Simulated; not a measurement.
**SiC (P6_3mc): H_i (antibonding, by C), q = +1**

One charge state (+1) of a hydrogen interstitial in SiC (P6_3mc), run in a cell of 108 host atoms with 1 H put in.

Program: an electronic-structure code. Level of theory: plane-wave PAW DFT, r2SCAN and HSE06; relaxation and single points of a defect supercell at fixed charge in a uniform background. Results are calculated unless marked as measured.

Report form: the programs' logs are mostly left out.

In doubt: a hybrid run on one k-point (steps 3, 4), which bears on gaps, levels and energies.

## (1) The structure

The cell holds 109 atoms: 54 Si, 54 C and 1 H. Its edges and angles: a = 9.236 Å, b = 9.236 Å, c = 15.108 Å, α = 90.0°, β = 90.0°, γ = 120.0°. It derives from SiC (space group P6_3mc). Nearest the centre at fractional (0.491, 0.509, 0.566): H109 at 0.00 Å, C59 at 1.10 Å, Si51 at 1.84 Å, Si101 at 1.84 Å, Si53 at 1.84 Å, C57 at 2.27 Å, C23 at 2.27 Å, C71 at 2.27 Å. The cell carries charge +1.

Known beforehand: the electronic dielectric constant, (7.09, 7.09, 7.35), and the static one, (10.43, 10.43, 10.95), computed on the host (DFPT, PBEsol, on the r2SCAN cell), and a cell off the functional's own equilibrium shifts the ionic part.

The cell's shortest repeat is 9.2 Å.

## (2) Relaxation, r2SCAN

Each atom starts 0.05 Å or so off its site in a random direction: a symmetric start keeps its symmetry, and would miss off-centre moves and Jahn–Teller distortions. Forces are taken at one point at (¼, ¼, ¼). The cell holds 1 electron fewer than the neutral one, with a uniform background that keeps it neutral on the whole.

qp1.relax/input.yaml reads:

```yaml
crystal:
  lattice:
    - [3.07866498, 0.0, 0.0]
    - [-1.53933249, 2.66620208, 0.0]
    - [0.0, 0.0, 15.1078644]
  atoms:
    - { symbol: Si, position: [0.333333, 0.666667, 0.832985] }
    - { symbol: Si, position: [0.666667, 0.333333, 0.332985] }
    - { symbol: Si, position: [0.666667, 0.333333, 0.666501] }
    - { symbol: Si, position: [0.333333, 0.666667, 0.166501] }
    - { symbol: Si, position: [0.0, 0.0, 0.499722] }
    - { symbol: Si, position: [0.0, 0.0, 0.999722] }
    - { symbol: C, position: [0.0, 0.0, 0.874367] }
    - { symbol: C, position: [0.0, 0.0, 0.374367] }
    - { symbol: C, position: [0.333333, 0.666667, 0.707997] }
    - { symbol: C, position: [0.666667, 0.333333, 0.207997] }
    - { symbol: C, position: [0.666667, 0.333333, 0.541528] }
    - { symbol: C, position: [0.333333, 0.666667, 0.041528] }
  supercell: [3, 3, 1]
  defects:
    - { interstitial: { symbol: H, position: [0.490717, 0.509283, 0.565909] } }
total_charge: 1
basis:
  ecutwfc: 500
  xc_grid: 2
hamiltonian:
  xc: r2scan
  pseudopotentials: { kind: paw, paw: { folder: soft_1 } }
kpoints:
  mp_grid: { grid: [1, 1, 1], shift: [0.25, 0.25, 0.25] }
scf:
  occupations: { method: fixed }
  max_iter: 80
output:
  forces: true
  charged_corrections:
    epsilon: [7.09, 7.09, 7.35]
    static_epsilon: [10.43, 10.43, 10.95]
    defect_position: [0.490717, 0.509283, 0.565916]
relax:
  f_tol: 0.02
  max_steps: 60
  random_displacement: { amplitude: 0.05, seed: 3826 }
checkpoint:
  write: "../qp1.relax.run"
  compress: false
  write_wavefunctions: true
  write_every: 100000
```

Launch:

```bash
$ dft run input.yaml --threads 8 --pin off --max-ram 18841MiB --backend cpu --events-out ev --progress --plain --runs-dir out
```

It took 1.8 min on 8 threads of Arm Neoverse V1, shared host; peak memory 3.1 GiB.

Relaxation path:

```tsv
step	energy less that of the first step (eV)	largest force component (eV/Å)
1	0.0000	3.2679
2	-3.0131	1.1632
3	-3.6962	3.1174
4	-3.8808	0.3333
5	-3.8858	0.0487
6	-3.8868	0.0153
```

The atoms that moved most (Å, from the sites as typed, ahead of the random displacement, the mean shift of all atoms taken out):

```tsv
atom	dx	dy	dz	length
Si101	0.032	0.098	-0.061	0.120
Si51	0.040	-0.026	0.106	0.117
Si53	-0.067	-0.074	-0.057	0.115
H109	-0.042	0.048	0.013	0.065
C59	-0.047	0.023	0.018	0.055
C92	-0.024	0.015	0.013	0.031
C45	0.010	-0.023	0.016	0.030
Si37	0.010	-0.012	0.023	0.028
```

The largest force component ends at 0.0153 eV/Å, within the tolerance of 0.02 eV/Å. The energy fell by 3.89 eV, counted from the randomly displaced start.

Neighbours of H109 at the end:

```tsv
atom	distance (Å)
C59	1.107
Si101	1.952
Si51	1.979
Si53	1.982
C71	2.221
C57	2.236
C23	2.250
Si63	2.659
Si65	2.671
Si15	2.683
```

## (3) Geometry, HSE06

A change of functional changes the forces, most of all where a carrier localises, so the structure is relaxed again under HSE06.

qp1.hrelax/input.yaml reads:

```yaml
crystal:
  checkpoint: "../qp1.relax.run"
  host: checkpoint
total_charge: 1
basis:
  ecutwfc: 420
  xc_grid: 2
hamiltonian:
  xc: hse06
  pseudopotentials: { kind: paw, paw: { folder: soft_1 } }
kpoints:
  mp_grid: { grid: [1, 1, 1], shift: [0.25, 0.25, 0.25] }
scf:
  occupations: { method: fixed }
  max_iter: 80
output:
  forces: true
  charged_corrections:
    epsilon: [7.09, 7.09, 7.35]
    static_epsilon: [10.43, 10.43, 10.95]
    defect_position: [0.490717, 0.509283, 0.565916]
relax:
  f_tol: 0.03
  max_steps: 40
  escape_saddle: false
checkpoint:
  write: "../qp1.hrelax.run"
  compress: false
  write_wavefunctions: true
  write_every: 100000
```

Wall time 11 min (8 threads); peak memory 3.5 GiB.

The steps of the relaxation:

```tsv
step	energy less that of the first step (eV)	largest force component (eV/Å)
1	0.0000	0.1085
2	-0.0006	0.0425
3	-0.0007	0.0073
```

The largest force component ends at 0.0073 eV/Å, within the tolerance of 0.03 eV/Å. The energy fell by 0.00 eV.

Neighbours of H109 at the end:

```tsv
atom	distance (Å)
C59	1.111
Si101	1.954
Si53	1.982
Si51	1.982
C71	2.217
C57	2.232
C23	2.244
Si63	2.654
Si65	2.665
Si15	2.677
```

## (4) Single point on the relaxed structure

This run also reports how far each state near the gap is spread.

qp1.hybq/input.yaml reads:

```yaml
crystal:
  checkpoint: "../qp1.hrelax.run"
  host: checkpoint
total_charge: 1
basis:
  ecutwfc: 420
  xc_grid: 2
hamiltonian:
  xc: hse06
  pseudopotentials: { kind: paw, paw: { folder: soft_1 } }
kpoints:
  mp_grid: { grid: [1, 1, 1], shift: [0.25, 0.25, 0.25] }
scf:
  occupations: { method: fixed }
  max_iter: 80
output:
  forces: true
  charged_corrections:
    epsilon: [7.09, 7.09, 7.35]
    static_epsilon: [10.43, 10.43, 10.95]
    defect_position: [0.490717, 0.509283, 0.565916]
  eigenvalues: true
  eigenstates: { localisation: true }
  populations: true
checkpoint:
  read: "../qp1.hrelax.run"
  write: "../qp1.hybq.run"
  compress: false
  write_wavefunctions: false
  write_every: 100000
```

Run time: 2.8 min. Hardware: 8 threads; peak memory 3.8 GiB.

From eigenstates.tsv, first k-point; energies on the run's zero. The participation number counts the atoms that a state is spread over, of 109; bands count from 0.

```tsv
spin	band	energy (eV)	occupation	participation	largest share on	share
both	210	8.154	2.00	68.8	C72	0.03
both	211	8.236	2.00	69.9	C68	0.03
both	212	8.397	2.00	79.8	C103	0.02
both	213	8.422	2.00	72.2	C24	0.03
both	214	8.471	2.00	68.3	C72	0.03
both	215	8.640	2.00	76.9	C36	0.02
both	216	12.245	0.00	78.8	Si51	0.03
both	217	12.307	0.00	89.5	Si89	0.02
both	218	12.611	0.00	87.7	Si16	0.02
both	219	12.653	0.00	83.6	Si52	0.02
both	220	12.854	0.00	101.2	Si89	0.02
```

Under HSE06 at one point at (¼, ¼, ¼), the highest filled state is spread over 77 of 109 atoms, and the lowest empty one, 3.60 eV above it, is spread over 79 of 109 atoms.

Löwdin populations of the atoms near the centre, and their excess over far atoms of the same element, which can also hold differences between inequivalent host sites (the log counts sites from 0):

```tsv
atom	distance from the centre (Å)	electrons	excess
H109	0.07	0.700	-
C59	1.04	4.944	-0.005
Si53	1.95	2.941	-0.019
Si101	1.96	2.939	-0.021
Si51	1.96	2.941	-0.019
C57	2.27	4.951	0.002
C23	2.27	4.951	0.002
C71	2.27	4.951	0.002
```

## (5) What came out

```json
{"charge": "+1", "total moment": "none, the run has no spin polarisation", "energy gained in the first finished relaxation of this state as set up": "3.89 eV, from the start as set up", "largest displacement from the places given at the start (HSE06)": "0.12 Å, counted against the far atoms", "neighbours of H109 (HSE06)": "C 1.11, Si 1.95, Si 1.98, Si 1.98, C 2.22, C 2.23, C 2.24 Å", "highest filled state at the first k-point": "spread over 77 of 109 atoms", "lowest empty state at the first k-point": "3.60 eV above it, spread over 79 of 109 atoms"}
```

In words: At charge +1 the cell relaxes by 3.89 eV from its start (a figure that depends in part on that start) in its first finished relaxation; after the last one (HSE06) atoms stand up to 0.12 Å from the places given at the start; at the first k-point the highest filled state is spread over 77 of 109 atoms and the lowest empty one lies 3.60 eV above it. The energy fell by 3.887 eV from the randomly displaced start; against the sites as typed, Si101 ends farthest off, by 0.12 Å, once the mean shift is taken out. Under HSE06, from the first step to the last the energy fell by 0.001 eV, and the largest move was 0.008 Å (H109). Keep in mind: one k-point off the zone centre stands for the whole zone.

[Logs are printed without paths, hosts, clocks, repeated set-up lines and the standing remarks that a program may print on its own settings, such as how far it seeks lower states.]

[Hosts, paths, dates, database ids (printed as entryN), source tags and the programs' standing remarks are cut or masked in the printed files.]

[A defect's name tells the site on which it was built; relaxed atoms can leave that site.]

[For some hosts the program warned that the k-mesh of the response run may be too coarse for force constants and the static dielectric constant; such warnings are not shown here.]
